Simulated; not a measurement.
# Bands by layer and vacuum level of four-layer SnO, part 2 of 3

How far below the vacuum do the levels of four-layer SnO lie, and where along the normal do they sit? Spin–orbit coupling is left out of the bands unless a step names it.

DFT, PBEsol, plane-wave PAW, default files, scalar-relativistic.

So far, work function, upper face (eV): step 3 (relaxation) 4.15.

## (4) Layer-resolved bands, DOS and potential (continued)

Simulated valence spectra by photon energy, shown to 13 eV, since a deeper line would dwarf them at some energies; the 100 % can be that line's tail at the edge; this run's widths, added to any smearing of the DOS itself: Gaussian 0.2 eV, Lorentzian 0.2 eV. Intensity against binding energy, zero at the Fermi level; values in % of the maximum within 13 eV:

| binding energy (eV) | 21.2 eV | 60 eV | 1486.7 eV | 5950 eV |
| --- | --- | --- | --- | --- |
| -1.0 | 0.753 | 1.07 | 1.75 | 1.14 |
| -0.5 | 1.10 | 1.42 | 2.47 | 1.85 |
| 0.0 | 3.29 | 3.40 | 8.17 | 7.92 |
| 0.5 | 7.67 | 7.74 | 18.8 | 19.4 |
| 1.0 | 13.4 | 13.3 | 31.8 | 32.6 |
| 1.5 | 20.0 | 20.1 | 42.7 | 42.9 |
| 2.0 | 46.8 | 45.7 | 95.2 | 95.2 |
| 2.5 | 61.3 | 60.0 | 80.0 | 73.1 |
| 3.0 | 98.5 | 98.2 | 67.1 | 45.6 |
| 3.5 | 85.0 | 84.9 | 51.5 | 29.5 |
| 4.0 | 81.6 | 82.5 | 48.6 | 25.2 |
| 4.5 | 77.6 | 78.5 | 46.6 | 23.2 |
| 5.0 | 75.8 | 77.0 | 48.9 | 25.9 |
| 5.5 | 92.2 | 92.8 | 68.6 | 41.5 |
| 6.0 | 88.1 | 88.7 | 72.6 | 46.3 |
| 6.5 | 68.2 | 70.4 | 67.5 | 47.1 |
| 7.0 | 34.3 | 35.3 | 55.1 | 45.9 |
| 7.5 | 22.6 | 25.1 | 48.2 | 44.2 |
| 8.0 | 32.2 | 35.5 | 68.0 | 67.6 |
| 8.5 | 42.5 | 47.6 | 87.8 | 90.9 |
| 9.0 | 41.2 | 44.0 | 83.9 | 88.4 |
| 9.5 | 11.3 | 12.1 | 27.5 | 27.9 |
| 10.0 | 2.35 | 3.62 | 7.40 | 5.58 |
| 10.5 | 1.19 | 2.60 | 5.05 | 2.82 |
| 11.0 | 0.802 | 2.34 | 4.62 | 2.12 |
| 11.5 | - | 2.29 | 4.62 | 1.85 |
| 12.0 | - | 2.35 | 4.83 | 1.76 |
| 12.5 | - | 2.48 | 5.19 | 1.76 |

Maxima picked by a test of local sharpness, so broad peaks and shoulders can be missing; peaks within 0.45 eV of a curve's cut are left out. Valence peaks, by row:

```csv
photon energy (eV),binding energy (eV),height (% of the maximum within 13 eV),main shell,its share (%)
21.2,8.8,44.05,O 2p,97.63
21.2,5.5,92.54,O 2p,94.92
21.2,4.15,82.51,O 2p,96.27
21.2,3.1,100,O 2p,96.63
21.2,1.9,48.83,O 2p,85.96
60,21.5,7105,Sn 4d,99.87
60,18.5,130.5,Sn 4d,75.69
60,8.7,48.9,O 2p,88.74
60,5.5,93.1,O 2p,93.21
60,4.15,83.04,O 2p,94.02
60,3.1,100,O 2p,95.32
60,1.9,48.25,O 2p,89.95
1487,21.55,15130,Sn 4d,99.8
1487,18.5,414.3,Sn 4d,50.73
1487,8.65,90.55,Sn 5s,74.03
1487,6.25,74.91,Sn 5p,35.37
1487,5.75,73.04,Sn 5p,35.54
1487,4.2,49.71,O 2p,33.83
1487,2.6,81.06,Sn 5s,43.16
1487,1.9,100,Sn 5s,53.77
1487,1.2,37.41,Sn 5s,57.91
1487,0.45,19.04,Sn 5s,64.28
5950,21.55,3945,Sn 4d,99.67
5950,18.5,136.1,O 2s,48.5
5950,8.65,94.59,Sn 5s,91.72
5950,7.2,47.74,Sn 5s,74.65
5950,6.3,49.6,Sn 5p,45.87
5950,5.75,46.47,Sn 5p,48.74
5950,1.9,100,Sn 5s,68.94
5950,1.2,38.31,Sn 5s,73.62
5950,0.45,19.71,Sn 5s,80.99
```

The planar mean, electrostatic potential oscillates, so the rows of the table below give means over windows of 2 Å about each position, cut where the curve ends. Its maxima inside the range that stand out by 2 % of the span (Å: eV): 8.3: -0.990, 10.6: -0.914, 11.8: 0.0215, 12.9: -0.921, 15.2: -0.939, 16.4: -0.227, 17.4: -0.939, 19.7: -0.921, 20.9: 0.0215, 22.1: -0.914, 24.4: -0.990. Its minima: 7.8: -2.37, 9.4: -8.85, 11.2: -2.53, 12.3: -2.53, 14.1: -8.97, 15.8: -2.49, 16.8: -2.49, 18.6: -8.97, 20.3: -2.53, 21.5: -2.53, 23.2: -8.85, 24.8: -2.37.

From the Fermi level. The planar mean, electrostatic potential by z; means over each step:

```
z (Å)  planar mean, electrostatic potential (eV)
    0                                       4.13
    2                                       4.13
    4                                       4.12
    6                                       3.82
    8                                      -1.48
   10                                      -4.96
   12                                      -1.48
   14                                      -5.57
   16                                      -1.51
   18                                      -4.87
   20                                      -2.10
   22                                      -2.81
   24                                      -4.30
   26                                       2.58
   28                                       4.12
   30                                       4.13
   32                                       4.13
```

The intensity has structure finer than the step of the table below, so its rows give means over 1 eV, whole bins alone (the curve runs from -24.0 to 1.38 eV). Peaks (eV: height): O K -8.6: 44.6, -3.2: 99.9; O K, E along x -8.6: 49.9, -3.1: 130; O K, E along y -8.6: 49.9, -3.1: 130; O K, E along z -5.5: 142, -2.0: 61.8.

Shapes are the site's partial DOS without matrix elements, which overweights lines from ligand s bands. Table of intensity by emission energy less the core level's binding energy, zero at the Fermi level; means over each step; values in % of the unpolarised maximum:

```
emission energy less the core level's binding energy (eV)    O K  O K, E along x  O K, E along y  O K, E along z
                                                      -23  0.142           0.150           0.150           0.127
                                                      -22   2.04            2.17            2.17            1.78
                                                      -21   1.65            1.75            1.75            1.46
                                                      -20  0.355           0.469           0.469           0.126
                                                      -19  0.558           0.787           0.787           0.101
                                                      -18  0.355           0.481           0.481           0.104
                                                      -17  0.135           0.150           0.150           0.106
                                                      -16  0.133           0.136           0.136           0.125
                                                      -15  0.161           0.165           0.165           0.154
                                                      -14  0.206           0.211           0.211           0.197
                                                      -13  0.279           0.286           0.286           0.264
                                                      -12  0.412           0.426           0.426           0.384
                                                      -11  0.759           0.787           0.787           0.702
                                                      -10   5.74            5.99            5.99            5.24
                                                       -9   35.6            40.2            40.2            26.6
                                                       -8   35.4            40.0            40.0            26.2
                                                       -7   43.3            48.0            48.0            33.8
                                                       -6   87.6            74.1            74.1             115
                                                       -5   86.6            68.3            68.3             123
                                                       -4   89.6            94.4            94.4            80.0
                                                       -3   91.6             116             116            42.4
                                                       -2   43.6            37.6            37.6            55.6
                                                       -1   13.7            8.70            8.70            23.8
                                                        0   3.96            2.37            2.37            6.96
```

Sums over each group's atoms; left-over states aren't shared out by site. Site centres, by row:

```csv
group,element,shell,occupied states,centre of occupied part (eV),centre up to the window's top (eV)
layer 1,Sn,5s,1.662,-6.296,-5.488
layer 1,Sn,5p,1.509,-6.497,-1.169
layer 1,Sn,4d,9.994,-21.39,-21.39
layer 2,O,2s,3.538,-18.11,-16.49
layer 2,O,2p,9.95,-5.066,-4.492
layer 3,Sn,5s,1.557,-6.583,-4.978
layer 3,Sn,5p,1.651,-6.957,-2.531
layer 3,Sn,4d,9.993,-21.47,-21.46
middle,Sn,5s,3.096,-6.615,-4.999
middle,Sn,5p,3.286,-7.046,-2.551
middle,Sn,4d,19.99,-21.48,-21.47
other layers,Sn,5s,6.325,-6.511,-5.094
other layers,Sn,5p,6.438,-6.892,-2.131
other layers,Sn,4d,39.97,-21.45,-21.44
other layers,O,2s,10.61,-18.12,-16.61
other layers,O,2p,29.83,-5.102,-4.509
```

Broadened DOS, unweighted empty DOS against E, zero at the Fermi level; read off at these points:

| E (eV) | broadened DOS, unweighted empty DOS (states/eV/cell) |
| --- | --- |
| -0.93 | 8.9e-6 |
| -0.82 | 6.0e-5 |
| -0.72 | 3.3e-4 |
| -0.62 | 0.00154 |
| -0.42 | 0.0186 |
| -0.33 | 0.0494 |
| -0.23 | 0.110 |
| -0.12 | 0.206 |
| -0.03 | 0.328 |
| 0.07 | 0.450 |
| 0.28 | 0.586 |
| 0.38 | 0.611 |
| 0.47 | 0.658 |
| 0.57 | 0.759 |
| 0.68 | 0.913 |
| 0.78 | 1.10 |
| 0.97 | 1.51 |
| 1.07 | 1.78 |
| 1.18 | 2.15 |
| 1.27 | 2.63 |
| 1.38 | 3.26 |
| 1.48 | 4.07 |
| 1.68 | 6.10 |
| 1.77 | 7.03 |
| 1.88 | 7.64 |
| 1.98 | 7.86 |
| 2.08 | 7.78 |
| 2.17 | 7.63 |
| 2.38 | 7.83 |
| 2.48 | 8.13 |
| 2.58 | 8.38 |
| 2.67 | 8.44 |
| 2.77 | 8.30 |
| 2.88 | 8.06 |
| 3.08 | 7.73 |
| 3.17 | 7.73 |
| 3.27 | 7.83 |
| 3.38 | 7.94 |

Recipe: projected DOS times atomic cross section and asymmetry factor (unpolarised light, 45° from the beam), occupied states only, Fermi edge at 300 K, a Lorentzian width of 0.2 eV growing by 0 eV per eV of binding energy, and a resolution of 0.2 eV. Each atom is damped by exp[−depth/(λ cos θ)], θ = 0° from the normal, λ from the universal curve. Curves are cut 10 eV under the photon energy, above any shell that the free atom's threshold puts out of reach, or at the lower edge of the window: 11.2 eV at 21.2 eV, 24.1 eV at 60 eV, 24.1 eV at 1486.7 eV and 24.1 eV at 5950 eV. Matrix elements of the solid and inelastic losses aren't modelled, nor non-dipole terms, which matter above 3 keV.

How the area divides among the shells (%):

| shell | 21.2 eV | 60 eV | 1486.7 eV | 5950 eV |
| --- | --- | --- | --- | --- |
| Sn 5s | 0.1 | 0.1 | 2.2 | 9.7 |
| Sn 5p | 5.2 | 0.1 | 1.4 | 4.2 |
| Sn 4d | 0.0 | 89.9 | 91.8 | 81.4 |
| O 2s | 0.0 | 1.3 | 3.7 | 4.5 |
| O 2p | 94.7 | 8.6 | 0.9 | 0.3 |

Regions along c: top from 20.9 to 28.4 Å, middle from 12.9 to 19.8 Å.

States with weight above 0.08 nearest the zero at M of the zone, within the window kept, -8.0 to 3.3 eV (levels that the program groups as degenerate share a row):

| E (eV) | weight, total | weight, top | weight, middle |
| --- | --- | --- | --- |
| -2.61 | 1.00 | 0.00 | 0.99 |
| -2.61 | 1.00 | 0.00 | 0.99 |
| -2.55 | 2.00 | 1.00 | 0.00 |
| -2.54 | 2.00 | 1.00 | 0.00 |
| -2.25 | 1.00 | 0.22 | 0.48 |
| -2.25 | 1.00 | 0.22 | 0.48 |
| -1.86 | 2.00 | 0.78 | 0.22 |
| -0.22 | 2.00 | 0.25 | 1.04 |
| 0.43 | 2.00 | 0.57 | 0.31 |
| 1.32 | 2.00 | 0.44 | 1.01 |

States with weight above 0.08 nearest the zero at Γ of the zone, within the window kept, -8.0 to 3.3 eV (levels that the program groups as degenerate share a row):

| E (eV) | weight, total | weight, top | weight, middle |
| --- | --- | --- | --- |
| -2.04 | 1.00 | 0.26 | 0.37 |
| -1.12 | 1.00 | 0.32 | 0.33 |
| -0.39 | 1.00 | 0.28 | 0.33 |
| -0.05 | 1.00 | 0.10 | 0.69 |
| 1.64 | 1.00 | 0.17 | 0.60 |
| 1.67 | 1.00 | 0.40 | 0.19 |
| 1.73 | 1.00 | 0.38 | 0.23 |
| 1.90 | 1.00 | 0.34 | 0.26 |
| 2.25 | 1.00 | 0.20 | 0.55 |
| 2.59 | 1.00 | 0.11 | 0.58 |

States with weight above 0.08 nearest the zero at X of the zone, within the window kept, -8.0 to 3.3 eV (levels that the program groups as degenerate share a row):

```
E (eV)  weight, total  weight, top  weight, middle
 -2.87           1.00         0.15            0.53
 -2.87           1.00         0.15            0.53
 -2.47           1.00         0.28            0.24
 -2.47           1.00         0.28            0.25
 -2.07           1.00         0.19            0.56
 -2.07           1.00         0.19            0.56
 -1.75           1.00         0.39            0.14
 -1.75           1.00         0.39            0.14
  1.76           2.00         0.98            0.01
  2.95           1.00         0.14            0.64
```

The largest force component on a free atom is 0.083 eV/Å. The relaxation held a dispersion term that this run leaves out, so the two needn't agree; the term doesn't enter the levels. At the Fermi level the DOS is 0.70 states/eV a cell, a small value.

## (5) A slab without images along the normal

Cutting the Coulomb interaction along the normal removes the images by another route.

input.yaml reads:

```yaml
crystal:
  lattice:
    - [3.7690399993, -0.0006077052, 0.0]
    - [0.0006094672, 3.769039999, 0.0]
    - [0.0, 0.0, 32.6606438434]
  atoms:
    - { symbol: Sn, position: [0.2499392785, 0.2499392785, 0.7460808162] }
    - { symbol: O, position: [0.2499233734, 0.7499220174, 0.7103876996] }
    - { symbol: O, position: [0.7499220174, 0.2499233734, 0.7103876996] }
    - { symbol: Sn, position: [0.7499461518, 0.7499461518, 0.6746716593] }
    - { symbol: Sn, position: [0.2500334125, 0.2500334125, 0.6051717714] }
    - { symbol: O, position: [0.7500547286, 0.250056432, 0.5697988998] }
    - { symbol: O, position: [0.250056432, 0.7500547286, 0.5697988998] }
    - { symbol: Sn, position: [0.750019019, 0.750019019, 0.5343883538] }
    - { symbol: Sn, position: [0.249980981, 0.249980981, 0.4656116462] }
    - { symbol: O, position: [0.2499452714, 0.749943568, 0.4302011002] }
    - { symbol: O, position: [0.749943568, 0.2499452714, 0.4302011002] }
    - { symbol: Sn, position: [0.7499665875, 0.7499665875, 0.3948282286] }
    - { symbol: Sn, position: [0.2500538482, 0.2500538482, 0.3253283407] }
    - { symbol: O, position: [0.7500766266, 0.2500779826, 0.2896123004] }
    - { symbol: O, position: [0.2500779826, 0.7500766266, 0.2896123004] }
    - { symbol: Sn, position: [0.7500607215, 0.7500607215, 0.2539191838] }
  periodic: [true, true, false]
kpoints:
  mp_grid: { grid: [10, 10, 1] }
scf:
  occupations: { method: fermi_dirac, width: 0.05 }
  n_extra_bands: 15
hamiltonian:
  xc: pbesol
  pseudopotentials: { kind: paw }
output:
  forces: true
  write_potential: true
  volumetric_format: []
  dos:
    projected: true
    de: 0.05
    e_range: [-30, 12]
    method: { smearing: { sigma: 0.15, scheme: gaussian } }
```

Started as:

```sh
dft run input.yaml --threads 4 --pin off --max-ram 14336MiB --backend cpu --events-out ev --progress --plain --runs-dir out
```

It took 75 s on 4 threads of Arm Neoverse V1, shared host; peak memory 3 GiB; 4.9 min of CPU time.

Numbers from this step:

```
free energy             : -52085.2847 eV
energy at zero smearing : -52085.2817 eV
Fermi energy            : -4.125 eV
```

Simulated valence spectra by photon energy, shown to 13 eV, since a deeper line would dwarf them at some energies; the 100 % can be that line's tail at the edge; this run's widths, added to any smearing of the DOS itself: Gaussian 0.6 eV, Lorentzian 0.2 eV plus 0.05 an eV of depth. Table of intensity by binding energy, zero at the Fermi level; values in % of the maximum within 13 eV:

| binding energy (eV) | 21.2 eV | 40.8 eV | 150 eV | 1486.7 eV | 8047.8 eV |
| --- | --- | --- | --- | --- | --- |
| -1.0 | 1.57 | 1.73 | 1.79 | 6.11 | 2.50 |
| -0.5 | 2.33 | 2.42 | 2.61 | 7.83 | 4.24 |
| 0.0 | 5.38 | 5.07 | 5.98 | 15.8 | 13.3 |
| 0.5 | 10.2 | 9.65 | 11.2 | 27.2 | 26.4 |
| 1.0 | 17.3 | 16.2 | 18.2 | 41.3 | 41.1 |
| 1.5 | 32.6 | 30.9 | 33.7 | 67.9 | 67.8 |
| 2.0 | 54.0 | 50.7 | 55.0 | 99.5 | 99.4 |
| 2.5 | 74.0 | 71.4 | 74.1 | 89.4 | 83.0 |
| 3.0 | 98.7 | 98.3 | 98.7 | 71.4 | 54.3 |
| 3.5 | 94.8 | 95.3 | 95.0 | 56.3 | 34.1 |
| 4.0 | 88.9 | 89.5 | 89.1 | 52.0 | 27.5 |
| 4.5 | 85.0 | 85.5 | 85.5 | 51.5 | 26.0 |
| 5.0 | 85.4 | 85.9 | 86.1 | 56.3 | 30.1 |
| 5.5 | 92.6 | 92.1 | 93.3 | 69.1 | 40.9 |
| 6.0 | 89.4 | 88.5 | 90.4 | 76.3 | 48.7 |
| 6.5 | 69.8 | 69.1 | 72.6 | 74.5 | 52.2 |
| 7.0 | 44.3 | 44.3 | 50.5 | 70.7 | 56.8 |
| 7.5 | 32.8 | 34.8 | 42.2 | 72.3 | 65.3 |
| 8.0 | 34.7 | 38.1 | 46.2 | 84.2 | 83.5 |
| 8.5 | 38.7 | 42.8 | 50.8 | 95.3 | 99.2 |
| 9.0 | 33.2 | 35.7 | 42.1 | 84.8 | 87.7 |
| 9.5 | 17.8 | 18.7 | 22.2 | 53.3 | 48.6 |
| 10.0 | 7.42 | 8.24 | 9.66 | 31.8 | 20.7 |
| 10.5 | 3.82 | 4.76 | 5.43 | 25.1 | 11.0 |
| 11.0 | 2.47 | 3.50 | 3.92 | 24.0 | 7.77 |
| 11.5 | - | 2.92 | 3.25 | 24.8 | 6.50 |
| 12.0 | - | 2.64 | 2.94 | 26.5 | 5.98 |
| 12.5 | - | 2.51 | 2.84 | 28.9 | 5.88 |

The planar mean, electrostatic potential oscillates, so the rows of the table below give means over windows of 2 Å about each position, cut where the curve ends. Its maxima inside the range that stand out by 2 % of the span (Å: eV): 8.4: -1.03, 10.6: -0.916, 11.8: 0.00907, 12.8: -0.969, 15.2: -0.923, 16.3: -0.214, 17.5: -0.921, 19.7: -0.987, 20.9: 0.0192, 22.1: -0.930, 24.3: -1.01. Its minima: 7.8: -2.41, 9.4: -8.82, 11.2: -2.53, 12.4: -2.52, 14.0: -8.98, 15.8: -2.50, 16.9: -2.53, 18.6: -8.97, 20.3: -2.53, 21.5: -2.53, 23.3: -8.80, 24.9: -2.40.

From the Fermi level. Planar mean, electrostatic potential against z; means over each step:

```csv
z (Å),"planar mean, electrostatic potential (eV)"
0,4.13
2,4.13
4,4.12
6,3.82
8,-1.49
10,-4.95
12,-1.48
14,-5.57
16,-1.51
18,-4.86
20,-2.11
22,-2.81
24,-4.30
26,2.58
28,4.12
30,4.13
32,4.13
34,4.13
36,4.13
38,4.13
40,4.13
42,4.13
44,4.13
46,4.13
48,4.13
50,4.13
52,4.13
54,4.13
```

Spectra as before, but with a recipe of its own (widths, and in some runs the light), which changes peak heights and what is resolved: Gaussian 0.6 eV, Lorentzian 0.2 eV plus 0.05 times the binding energy, linear light, analyser at 0°, emission 45° from the normal, Fermi edge at 300 K; some photon energies differ too.

Side by side:

```csv
quantity,this run,base run,difference
"work function, lower face (eV)",4.1253,4.1252,1.0e-4
```

The work function move by 0.00 eV at most against the base run, so this change doesn't matter for them.

## (6) Constant-energy maps

Analysers record intensity over the zone at fixed energy, so the same weights are taken on a square grid of wave vectors.

Changes to input.yaml since step 5:

```diff
@@ -22,3 +22,2 @@
     - { symbol: Sn, position: [0.7500607215, 0.7500607215, 0.2539191838] }
-  periodic: [true, true, false]
 kpoints:
@@ -35,6 +34,18 @@
   volumetric_format: []
-  dos:
-    projected: true
-    de: 0.05
-    e_range: [-30, 12]
-    method: { smearing: { sigma: 0.15, scheme: gaussian } }
+  eigenstates:
+    kpoints:
+      - [0.3966368, 0.3964419, 0.0]
+      - [0.4569828, 0.3964517, 0.0]
+      - [-0.4826711, 0.3964614, 0.0]
+      - [-0.4223251, 0.3964712, 0.0]
+      - [-0.361979, 0.3964809, 0.0]
+      - [-0.301633, 0.3964907, 0.0]
+      # [... 213 more points ...]
+      - [-0.0603461, -9.8e-06, 0.0]
+      - [0.0, 0.0, 0.0]
+    e_range: [-3.0, 1.5]
+    unfold:
+      supercell_matrix: [[1, 0, 0], [0, 1, 0], [0, 0, 1]]
+      layers:
+        axis: 3
+        edges: [0.131448, 0.360078, 0.39384, 0.60616, 0.63992, 0.868551]
```

Elapsed: 3.6 min, on 4 threads; peak memory 4.3 GiB; 14 min of CPU time.

This step gave:

- free energy: -52085.2850 eV
- energy at zero smearing: -52085.2821 eV
- Fermi energy: 4.377 eV

(Continued in part 3 of 3.)

[Logs are printed without paths, hosts, clocks, repeated set-up lines and the standing remarks that a program may print on its own settings, such as how far it seeks lower states.]

[Hosts, paths, dates, database ids (printed as entryN), source tags and the programs' standing remarks are cut or masked in the printed files.]

[Maps of the electrostatic potential energy from the program leave out the sawtooth potential of an applied field or a dipole correction, so their vacuum need not be flat; work functions include it.]
